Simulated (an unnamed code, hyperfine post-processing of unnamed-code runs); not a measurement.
# Reading the 7Li spectrum of LiCrP2O7

Calculated values: DFT, PBEsol+U, plane-wave PAW, default files (PAW set soft_2), collinear spin, scalar-relativistic (unnamed code), contact and point-dipole shifts scaled to 330 K with Θ = 0 K (a pure Curie law); spin-only moments, above the ordering temperature.

```
Cr P O Li
1.0
     6.32298    0.00000    0.00000
     0.85685    6.28612    0.00000
     2.69564    0.18513    6.27902
Cr P O Li
2 4 14 2
Direct
  0.90800 0.35902 0.21524
  0.09200 0.64098 0.78476
  0.78468 0.87045 0.23234
  0.21532 0.12955 0.76766
  0.65412 0.60722 0.64532
  0.34588 0.39278 0.35468
  0.06294 0.96203 0.76048
  0.78049 0.68439 0.77183
  0.94846 0.66834 0.11765
  0.40209 0.59315 0.78958
  0.59791 0.40685 0.21042
  0.77827 0.40557 0.52203
  0.64887 0.79519 0.47238
  0.05154 0.33166 0.88235
  0.21951 0.31561 0.22817
  0.35113 0.20481 0.52762
  0.93706 0.03797 0.23952
  0.39063 0.04986 0.85999
  0.60937 0.95014 0.14001
  0.22173 0.59443 0.47797
  0.29438 0.00384 0.16437
  0.70562 0.99616 0.83563
```

7Li MAS at 7.05 T (116.7 MHz), 20 kHz, 330 K; contact and dipolar shift alone, no orbital or quadrupolar part; lines under 1.5 % of the strongest are left out. Lines of the NMR spectrum (strongest = 100):

| position (ppm) | intensity |
| --- | --- |
| -374.2 | 4.7 |
| -202.8 | 27 |
| -31.3 | 100 |
| 140.1 | 66 |
| 311.5 | 36 |
| 482.9 | 39 |
| 654.4 | 12 |
| 825.8 | 3.7 |

**Question.** Which lines are isotropic ones rather than spinning sidebands, and which Li atoms give them?

Sidebands are spaced by 171 ppm (the spinning rate over the resonance of 116.7 MHz). An isotropic line need not be the tallest: it is the area-weighted centre of its own family of sidebands, and the one that stays put when the rate is changed. Isotropic shifts: 140 ppm for atom 21 and the 1 atom equivalent to it (1 Cr through links of 95 to 98° (2)), reduced anisotropy 563 ppm.

The run (unnamed code, SCF and fields at the nuclei, PBEsol+U, spin-polarised, LiCrP2O7, 22 atoms, k-mesh 4×4×4, cutoff 420 eV) took 29 s on 8 threads of Arm Neoverse V2, shared host.

[Logs are printed without paths, hosts, clocks, repeated set-up lines and the standing remarks that a program may print on its own settings, such as how far it seeks lower states.]

[Hosts, paths, dates, database ids (printed as entryN), source tags and the programs' standing remarks are cut or masked in the printed files.]
